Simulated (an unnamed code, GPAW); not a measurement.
# Second-order optical response of Cu3SeI (model structure)

How strongly does Cu3SeI (model structure) double the frequency of light? The cell was made here by substitution or stacking, whether or not such a phase is known. It was built so: All Ag replaced by Cu and S replaced by Se in the R3 structure of Ag3SI. The cell is first relaxed with the unnamed code.

Main program and level: GPAW 26.7.0; DFT, PBE, plane-wave PAW (GPAW data sets), scalar-relativistic, independent-particle second-harmonic generation.

## Step 1: Set-up

It takes space group R3 (No. 146, trigonal). Conventional cell: a = 6.664 Å, b = 6.664 Å, c = 8.162 Å, α = 90.00°, β = 90.00°, γ = 120.00°. Nearest to I lie 6 Cu at 2.93 to 3.06 Å. Nearest to Se lie 6 Cu at 2.44 to 2.46 Å. Cu has 2 Se at 2.44 to 2.46 Å and 4 Cu at 2.92 to 3.01 Å and 2 I at 2.93 to 3.06 Å nearest. All Ag replaced by Cu and S replaced by Se in the R3 structure of Ag3SI. Farther neighbours and most contacts between anions are not listed.

Coordinates:

```cif
data_structure
_symmetry_space_group_name_H-M 'P 1'
_symmetry_Int_Tables_number 1
_cell_length_a 4.7124
_cell_length_b 4.7124
_cell_length_c 4.7124
_cell_angle_alpha 90.000
_cell_angle_beta 90.000
_cell_angle_gamma 90.000
_cell_volume 104.65
loop_
_atom_site_label
_atom_site_type_symbol
_atom_site_fract_x
_atom_site_fract_y
_atom_site_fract_z
_atom_site_occupancy
I1 I 0.50000 0.50000 0.50000 1
Se2 Se 0.03190 0.03190 0.03190 1
Cu3 Cu 0.88950 0.01750 0.53000 1
Cu4 Cu 0.01750 0.53000 0.88950 1
Cu5 Cu 0.53000 0.88950 0.01750 1
```

## Step 2: Relaxation

The structure was built or cut out here, so it is relaxed before any spectrum is computed.

This step: DFT, PBE, plane-wave PAW, default files, scalar-relativistic, relaxation (unnamed code).

Input file input.yaml:

```yaml
crystal:
  lattice:
    - [3.3322015189, 1.9238474423, 2.7207311512]
    - [-3.3322015189, 1.9238474423, 2.7207311512]
    - [0.0, -3.8476948896, 2.7207311476]
  atoms:
    - { symbol: I, position: [0.5, 0.5, 0.5] }
    - { symbol: Se, position: [0.0319, 0.0319, 0.0319] }
    - { symbol: Cu, position: [0.8895, 0.0175, 0.53] }
    - { symbol: Cu, position: [0.0175, 0.53, 0.8895] }
    - { symbol: Cu, position: [0.53, 0.8895, 0.0175] }
kpoints:
  mp_grid: { grid: [5, 5, 5] }
scf:
  occupations: { method: fermi_dirac, width: 0.05 }
hamiltonian:
  xc: pbe
output:
  forces: true
  stress: true
relax:
  f_tol: 0.02
  max_steps: 50
  cell: {}
```

Started as:

```
dft run input.yaml --threads 1 --pin off --max-ram 4096MiB --backend cpu --events-out ev --progress --plain --runs-dir out
```

Numbers of over 12 decimals in the logs are rounded to 6 here.

The program printed:

```text
Engine: dft, x86_64-unknown-linux-gnu
Pseudopotentials: kind: paw
Pseudopotential: I, paw, valence charge 17, recommended cutoff 420 eV (normal), I.paw
Pseudopotential: Se, paw, valence charge 16, recommended cutoff 420 eV (normal), Se.paw
Pseudopotential: Cu, paw, valence charge 19, recommended cutoff 420 eV (normal), Cu.paw
Functional definition: PBE
  parameter kappa = 0.804
[...]
cell:  # Å, volume = 97.0890 Å³
    - [3.222843, 1.860709, 2.698367]
    - [-3.222843, 1.860709, 2.698367]
    - [-4.651845752676424e-18, -3.721419, 2.698367]
  atoms:
    - { symbol: I, position: [0.501749, 0.501749, 0.501749] }
    - { symbol: Se, position: [0.055037, 0.055037, 0.055037] }
    - { symbol: Cu, position: [0.842146, 0.016183, 0.553785] }
    - { symbol: Cu, position: [0.016183, 0.553785, 0.842146] }
    - { symbol: Cu, position: [0.553785, 0.842146, 0.016183] }
[key lines of the parts left out:]
SCF converged after 8 iterations
Free energy (F): -32857.539059 eV
Fermi energy:    11.491714 eV
P = ⅓ Tr σ = 0.0018 GPa (0.018 kbar)
```

Wall time 61 s (1 thread of Intel Xeon 6975P-C (Granite Rapids), shared host); peak memory 0.45 GiB.

The steps of the relaxation:

```tsv
step	energy less that of the first step (eV)	largest force component (eV/Å)	pressure (GPa)	volume (Å³)
1	0.0000	0.3830	-2.22	104.65
2	-0.1883	0.3452	-0.55	99.74
3	-0.2870	0.1265	1.47	94.75
4	-0.3007	0.0520	-0.67	98.13
5	-0.3026	0.0786	-0.19	97.77
6	-0.3051	0.0445	-0.05	97.11
7	-0.3055	0.0183	0.02	97.07
8	-0.3055	0.0124	-0.02	97.09
9*	-0.3021	0.0121	0.00	97.09
```

Relaxation steps marked * repeat the geometry before them on a plane-wave basis chosen anew for their cell, so energy and pressure can jump there.

The run keeps the 3 symmetry operations that it works with, so distortions that break them were not tested.

```tsv
conventional cell, symmetrised	before	after	change
a (Å)	6.664	6.446	-3.3 %
b (Å)	6.664	6.446	-3.3 %
c (Å)	8.162	8.095	-0.8 %
volume (Å³/atom)	20.93	19.42	-7.2 %
```

The atoms that moved most (Å, as changes of fractional coordinates times the final cell):

```tsv
atom	dx	dy	dz	length
Cu3	-0.148	-0.179	-0.067	0.242
Cu5	0.229	-0.039	-0.067	0.242
Cu4	-0.081	0.218	-0.067	0.242
Se2	0.000	0.000	0.187	0.187
I1	0.000	0.000	0.014	0.014
```

Final coordinates:

```xyz
5
Lattice="3.2228 1.8607 2.6984 -3.2228 1.8607 2.6984 0.0000 -3.7214 2.6984" Properties=species:S:1:pos:R:3 pbc="T T T"
I     0.0000    0.0000    4.0617
Se    0.0000    0.0000    0.4455
Cu    2.6620   -0.4638    3.8104
Cu   -1.7326   -2.0734    3.8104
Cu   -0.9293    2.5372    3.8104
```

The relaxation ends with a largest force component of 0.012 eV/Å and a pressure of 0.00 GPa.

## Step 3: Ground state

First the ground state: is it a metal or has it a gap?

This step: DFT, PBE, plane-wave PAW (GPAW data sets), scalar-relativistic, ground state (GPAW 26.7.0).

Input file gs.py:

```python
from ase import Atoms
from ase.dft.bandgap import bandgap
from gpaw import GPAW, PW, FermiDirac

atoms = Atoms(['I', 'Se', 'Cu', 'Cu', 'Cu'],
              cell=[[3.222843269498, 1.860709427529, 2.698367413920],
                    [-3.222843269498, 1.860709427529, 2.698367413920],
                    [0.000000000000, -3.721418860074, 2.698367410461]],
              scaled_positions=[[0.501749332200, 0.501749332200, 0.501749332200],
                                [0.055036963300, 0.055036963300, 0.055036963300],
                                [0.842146438300, 0.016182691700, 0.553784574600],
                                [0.016182691700, 0.553784574600, 0.842146438300],
                                [0.553784574600, 0.842146438300, 0.016182691700]],
              pbc=[True, True, True])
atoms.calc = GPAW(mode=PW(450), xc='PBE', kpts={'size': (5, 5, 5), 'gamma': True},
                  occupations=FermiDirac(0.05), maxiter=150, txt='gs.txt')
print('energy (eV)', atoms.get_potential_energy())
print('Fermi level (eV)', atoms.calc.get_fermi_level())
print('valence electrons', atoms.calc.get_number_of_electrons())
print('gap (eV)', bandgap(atoms.calc, output=None)[0])
print('direct gap (eV)', bandgap(atoms.calc, direct=True, output=None)[0])
atoms.calc.write('gs.gpw')
```

Started as:

```
OMP_NUM_THREADS=1 python gs.py
```

The program printed:

```text
__  _  _
 | _ |_)|_||  |
 |__||  | ||/\| - 26.7.0

Versions:
  Python: 3.12.14
  ASE:    3.29.0
  Numpy:  2.5.5
  Scipy:  1.18.1
  Libxc:  7.0.0

Input parameters:
  mode=PW(ecut=450.000000),
  kpts=MonkhorstPack(size=(5, 5, 5), gamma=True),
  maxiter=150,
  occupations=Occupations(name='fermi-dirac', width=0.05, fixmagmom=False),
  xc=XC(name='PBE')

Diagonalizing LCAO Hamiltonian
Converting LCAO to pw mode

[...]
|         30 |        13.487 |     0.000 |
|         31 |        15.293 |     0.000 |

Gap: 0.642 eV
Transition (v -> c):
  (s=0, k=10, n=22, [0.40, 0.00, -0.40]) -> (s=0, k=0, n=23, [0.00, 0.00, 0.00])
Direct/indirect transitions are different
Direct gap: 0.835 eV
Transition at: (s=0, k=0, n=22, [0.00, 0.00, 0.00])

--- standard output ---
energy (eV) -15.935917
Fermi level (eV) 6.583432
valence electrons 46.0
gap (eV) 0.641822
direct gap (eV) 0.835353
[key lines of the parts left out:]
Converged in 9 steps
Free energy:     -15.935951
dipole moment: (-0.000000, 0.000000, -31.698200)  # |e|*Ang
```

Numbers from this step:

```
energy                 : -15.94 eV
Fermi energy           : 6.583 eV
gap on the k-mesh      : 0.6418 eV
direct gap on the mesh : 0.8354 eV
electrons              : 46
```

There is a gap, 0.64 eV on this mesh (points off the mesh can give less).

## Step 4: Momentum matrix elements

Second-order sums need momentum matrix elements between all pairs of bands on a mesh that isn't folded by the point group.

This step: DFT, PBE, plane-wave PAW (GPAW data sets), scalar-relativistic, bands at fixed density, momentum matrix elements (GPAW 26.7.0).

Input file nlo.py:

```python
from ase.dft.bandgap import bandgap
from gpaw import GPAW, FermiDirac
from gpaw.nlopt.matrixel import make_nlodata

calc = GPAW('gs.gpw').fixed_density(kpts={'size': (6, 6, 6), 'gamma': False}, nbands=48, convergence={'bands': 42},
                                    occupations=FermiDirac(0.001), symmetry={'point_group': False, 'time_reversal': True}, txt='nlo.txt')
print('gap (eV)', bandgap(calc, output=None)[0])
print('direct gap (eV)', bandgap(calc, direct=True, output=None)[0])
print('top band over the Fermi level (eV)', min(calc.get_eigenvalues(kpt=k)[41] for k in range(len(calc.get_ibz_k_points()))) - calc.get_fermi_level())
calc.write('nlo.gpw', mode='all')
make_nlodata('nlo.gpw', ni=0, nf=42).write('mml.npz')
```

Started as:

```
OMP_NUM_THREADS=1 python nlo.py
```

The program printed:

```text
Diagonalizing LCAO Hamiltonian
Converting LCAO to pw mode
convergence criteria:
- Maximum integral of absolute [eigenst]ate change: 4e-08 eV^2 / valence electron
maximum number of iterations: 150

SCF iterations
|iter     |      energy | eigst |  dens |
|iter:   1||             | +2.50 |       |
|iter:   2||             | +1.49 |       |
|iter:   3||             | +0.69 |       |
[...]
|iter:  12||             | -6.74 |       |
|iter:  13||             | -7.39 |       |
|iter:  14||             | -7.85c|       |
SCF steps: 14
  __  _  _
 | _ |_)|_||  |
[...]
Python: 3.12.14
  ASE:    3.29.0
  Numpy:  2.5.5
  Scipy:  1.18.1
  Libxc:  7.0.0

Input parameters:
  mode=PW(ecut=450.000000),
  convergence={'bands': 42},
  gpts=array([24, 24, 24]),
  kpts=MonkhorstPack(size=(6, 6, 6), gamma=False),
  maxiter=150,
  nbands=48,
  occupations=Occupations(name='fermi-dirac', width=0.001, fixmagmom=False),
  parallel={},
  symmetry=Symmetry(point_group=False),
  xc=XC(name='PBE')

--- standard output ---
gap (eV) 0.969866
direct gap (eV) 1.092614
top band over the Fermi level (eV) 13.642570
Calculating momentum matrix elements for spin channel 0.
```

Read-outs, printed or worked out from the files:

```
direct gap on the mesh : 1.093 eV
```

## Step 5: Second-harmonic generation

The second-order response, which needs sums over three bands.

This step: DFT, PBE, plane-wave PAW (GPAW data sets), scalar-relativistic, independent-particle second-harmonic generation (GPAW 26.7.0).

Input file shg.py:

```python
import numpy as np
from gpaw.mpi import world
from gpaw.nlopt.basic import NLOData
from gpaw.nlopt.shg import get_shg

nlodata = NLOData.load('mml.npz', comm=world)
w = np.linspace(0.05, 6, 121)
for pol in ['xxx', 'xxy', 'xxz', 'xyz']:
    x = get_shg(nlodata, freqs=w, eta=0.05, pol=pol, eshift=0, gauge='lg', out_name=f'shg_{pol}.npy')
    np.savetxt(f'shg_{pol}.txt', np.c_[w, x[1].real * 1e12, x[1].imag * 1e12], fmt='%.5g', header='eV, Re and Im chi(2) in pm/V')
```

Started as:

```
OMP_NUM_THREADS=1 python shg.py
```

The program printed:

```text

--- standard output ---
Calculating SHG spectrum (in 1 cores).
Calculation in the lg gauge for element xxx.

Calculating SHG spectrum (in 1 cores).
Calculation in the lg gauge for element xxy.

Calculating SHG spectrum (in 1 cores).
Calculation in the lg gauge for element xxz.

Calculating SHG spectrum (in 1 cores).
Calculation in the lg gauge for element xyz.
```

This step gave:

* largest chi(2) component at low energy: 313.7 pm/V
* largest chi(2) at a resonance: 2428 pm/V

Sum at mesh points, not converged in k. The |χ(2)(−2ω;ω,ω)| by pump photon energy:

```tsv
pump photon energy (eV)	xxx (pm/V)	xxy (pm/V)	xxz (pm/V)	xyz (pm/V)
0.25	197	42.7	408	2.84
0.50	604	82.6	1711	97.3
0.75	602	230	558	407
1.00	473	618	289	285
1.25	388	88.7	70.0	198
1.50	98.5	195	259	180
1.75	110	129	157	320
2.00	310	71.7	131	521
2.25	778	274	423	806
2.50	160	139	415	298
2.75	142	43.1	183	291
3.00	123	172	143	59.8
3.25	104	139	93.7	80.7
3.50	84.7	70.3	41.1	13.8
3.75	156	93.9	181	104
4.00	123	63.9	54.4	109
4.25	20.4	97.2	21.3	44.9
4.50	32.7	59.6	49.9	40.0
4.75	68.4	39.0	48.0	29.1
5.00	43.3	4.39	10.7	33.9
5.25	51.7	39.1	14.2	73.3
5.50	31.9	21.2	42.3	25.3
5.75	39.6	11.8	21.9	8.89
6.00	15.1	16.4	18.6	23.2
```

## Step 6: Broadening in the shift current, 0.2 eV

This step: DFT, PBE, plane-wave PAW (GPAW data sets), scalar-relativistic, independent-particle shift current (GPAW 26.7.0).

Input file shift.py:

```python
import numpy as np
from gpaw.mpi import world
from gpaw.nlopt.basic import NLOData
from gpaw.nlopt.shift import get_shift

nlodata = NLOData.load('mml.npz', comm=world)
w = np.linspace(0.0, 8, 121)
for pol in ['xxx', 'xxy']:
    x = get_shift(nlodata, freqs=w, eta=0.2, pol=pol, eshift=0, Etol=0.01, out_name=f'shift_{pol}.npy')
    np.savetxt(f'shift_{pol}.txt', np.c_[w, x[1].real * 1e6], fmt='%.5g', header='eV, sigma in uA/V^2')
```

Started as:

```
OMP_NUM_THREADS=1 python shift.py
```

The program printed:

```text

--- standard output ---
Calculating shift current (in 1 cores).
Calculation for element xxx.

Calculating shift current (in 1 cores).
Calculation for element xxy.
```

Read-outs, printed or worked out from the files:

| Item | Value |
| --- | --- |
| largest shift conductivity in size | 40.72 uA/V² |

Sum at mesh points, not converged in k. Shift-current conductivity against photon energy; values in uA/V²:

```tsv
photon energy (eV)	xxx	xxy
0.0	0	0
0.2	-0.487	-0.481
0.4	-1.10	-1.14
0.6	-2.05	-2.32
0.8	-3.97	-5.18
1.0	-8.93	-13.2
1.2	-15.3	-17.4
1.4	-17.0	-13.6
1.6	-15.9	-8.05
1.8	-20.0	-3.51
2.0	-34.7	0.641
2.2	-39.7	0.623
2.4	-27.7	-3.51
2.6	-17.0	-9.78
2.8	-15.3	-10.0
3.0	-7.43	-8.96
3.2	-6.29	-7.80
3.4	-3.30	-6.32
3.6	0.401	-4.40
3.8	1.51	-8.07
4.0	-0.372	-8.36
4.2	1.43	-8.31
4.4	4.46	-6.32
4.6	8.36	-5.61
4.8	8.06	-3.30
5.0	6.45	-4.17
5.2	6.93	-7.40
5.4	7.01	-9.04
5.6	5.22	-7.20
5.8	3.76	-6.28
6.0	3.47	-3.84
6.2	4.78	-3.76
6.4	4.25	-5.46
6.6	4.46	-4.40
6.8	6.15	-3.84
7.0	7.02	-4.26
7.2	6.11	-5.65
7.4	6.21	-5.63
7.6	7.58	-3.59
7.8	7.74	-2.34
8.0	8.09	-2.83
```

## Step 7: Summary of results

```
largest chi(2) component at low energy (second-harmonic generation, xxz)     : 314 pm/V
largest shift conductivity in size (broadening in the shift current, 0.2 eV) : 40.7 uA/V²
```

**Reading.** The largest component at low energy is 314 pm/V; the highest resonance of the components run reaches 2428 pm/V on the program's fine grid, a height that hangs on mesh and broadening. Heights and fine structure depend on the k-mesh and the broadening typed. These are independent-particle sums without local fields or excitons, and a gap that is too small makes χ(2) too large. Spin-orbit coupling is left out although heavy atoms are present. Second-order sums converge slowly in k, and this mesh is coarse, so single components can be off by a large factor. Besides steps told in other documents, this task had 1 run with a known fault of program or setting; those not told in a step above aren't shown.

[Machine, clock and banner lines and Python warnings are left out of the logs.]

[Logs are printed without paths, hosts, clocks, repeated set-up lines and the standing remarks that a program may print on its own settings, such as how far it seeks lower states.]

[Hosts, paths, dates, database ids (printed as entryN), source tags and the programs' standing remarks are cut or masked in the printed files.]
